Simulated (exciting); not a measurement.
Consider GaS, space group R-3m.

```xyz
4
Lattice="1.8018 1.0403 7.9893 -1.8018 1.0403 7.9893 0.0000 -2.0806 7.9893" Properties=species:S:1:pos:R:3 pbc="T T T"
Ga    0.0000    0.0000    1.2181
Ga    0.0000    0.0000   22.7498
S     0.0000    0.0000   18.2623
S     0.0000    0.0000    5.7056
```

Absorber: atom 3, with 3 Ga at 2.34 Å (pyramidal, site symmetry 3m). Method: exciting, all-electron LAPW+lo, LDA, exchange and screened direct term (singlet BSE), 3×3×3 shifted k points, 31 conduction bands, |G+q| up to 3 bohr⁻¹, full RPA screening with nempty = 60, Lorentzian half width 0.45 eV.

Q: What does the S K spectrum look like, and is there a bound core exciton?

Bound core exciton? Yes on this mesh: the first bright state (over 5 % of the brightest) lies at -1.08 eV from the Kohn–Sham onset and at -1.43 eV from the lowest bare transition of its own mesh. Maxima (height): -0.7 eV (1.00), 2.1 eV (0.27), 3.8 eV (0.38), 5.3 eV (0.35), 6.2 eV (0.35) and 12.8 eV (0.21).

Energy from the Kohn–Sham onset, core level to the lowest empty state found on the meshes used; Im ε in relative units:

| E (eV) | Im ε |
| --- | --- |
| -5.0 | 0.02 |
| -4.5 | 0.02 |
| -4.0 | 0.03 |
| -3.5 | 0.04 |
| -3.0 | 0.06 |
| -2.5 | 0.09 |
| -2.0 | 0.17 |
| -1.5 | 0.40 |
| -1.0 | 0.86 |
| -0.5 | 0.96 |
| 0.0 | 0.65 |
| 0.5 | 0.43 |
| 1.0 | 0.30 |
| 1.5 | 0.26 |
| 2.0 | 0.27 |
| 2.5 | 0.25 |
| 3.0 | 0.31 |
| 3.5 | 0.36 |
| 4.0 | 0.37 |
| 4.5 | 0.33 |
| 5.0 | 0.34 |
| 5.5 | 0.35 |
| 6.0 | 0.34 |
| 6.5 | 0.32 |
| 7.0 | 0.28 |
| 7.5 | 0.24 |
| 8.0 | 0.22 |
| 8.5 | 0.20 |
| 9.0 | 0.17 |
| 9.5 | 0.16 |
| 10.0 | 0.15 |
| 10.5 | 0.15 |
| 11.0 | 0.15 |
| 11.5 | 0.16 |
| 12.0 | 0.16 |
| 12.5 | 0.19 |
| 13.0 | 0.20 |
| 13.5 | 0.19 |
| 14.0 | 0.17 |
| 14.5 | 0.17 |
| 15.0 | 0.17 |
| 15.5 | 0.16 |
| 16.0 | 0.15 |
| 16.5 | 0.15 |
| 17.0 | 0.15 |
| 17.5 | 0.14 |

With 27 k points the binding energies are rough, and fine structure above the first lines is partly noise of the mesh. Exchange and the short-range direct term aren't converged in the kernel cutoff. The zero comes from the unshifted 3×3×3 ground-state mesh; it is exact only where the band minimum lies on that mesh. The structure is a Materials Project entry, computed there, and may be a hypothetical form.

Measured cost of this study's runs, whether or not they are used above (exciting, LDA, LAPW, GaS, 4 atoms, k-mesh 3×3×3), all on 4 MPI ranks of Arm Neoverse V2, shared host:

| run | empty bands | runs | wall time |
| --- | --- | --- | --- |
| SCF | – | 2 | 27 to 30 s each |
| core-level BSE | 31 | 1 | 12 min |

Each time is that of one step. Some steps read the files of earlier runs, which need not all be listed here.

[Banner, clock and machine lines of the logs are left out without a mark of their own.]

[Logs are printed without paths, hosts, clocks, repeated set-up lines and the standing remarks that a program may print on its own settings, such as how far it seeks lower states.]

[Hosts, paths, dates, database ids (printed as entryN), source tags and the programs' standing remarks are cut or masked in the printed files.]
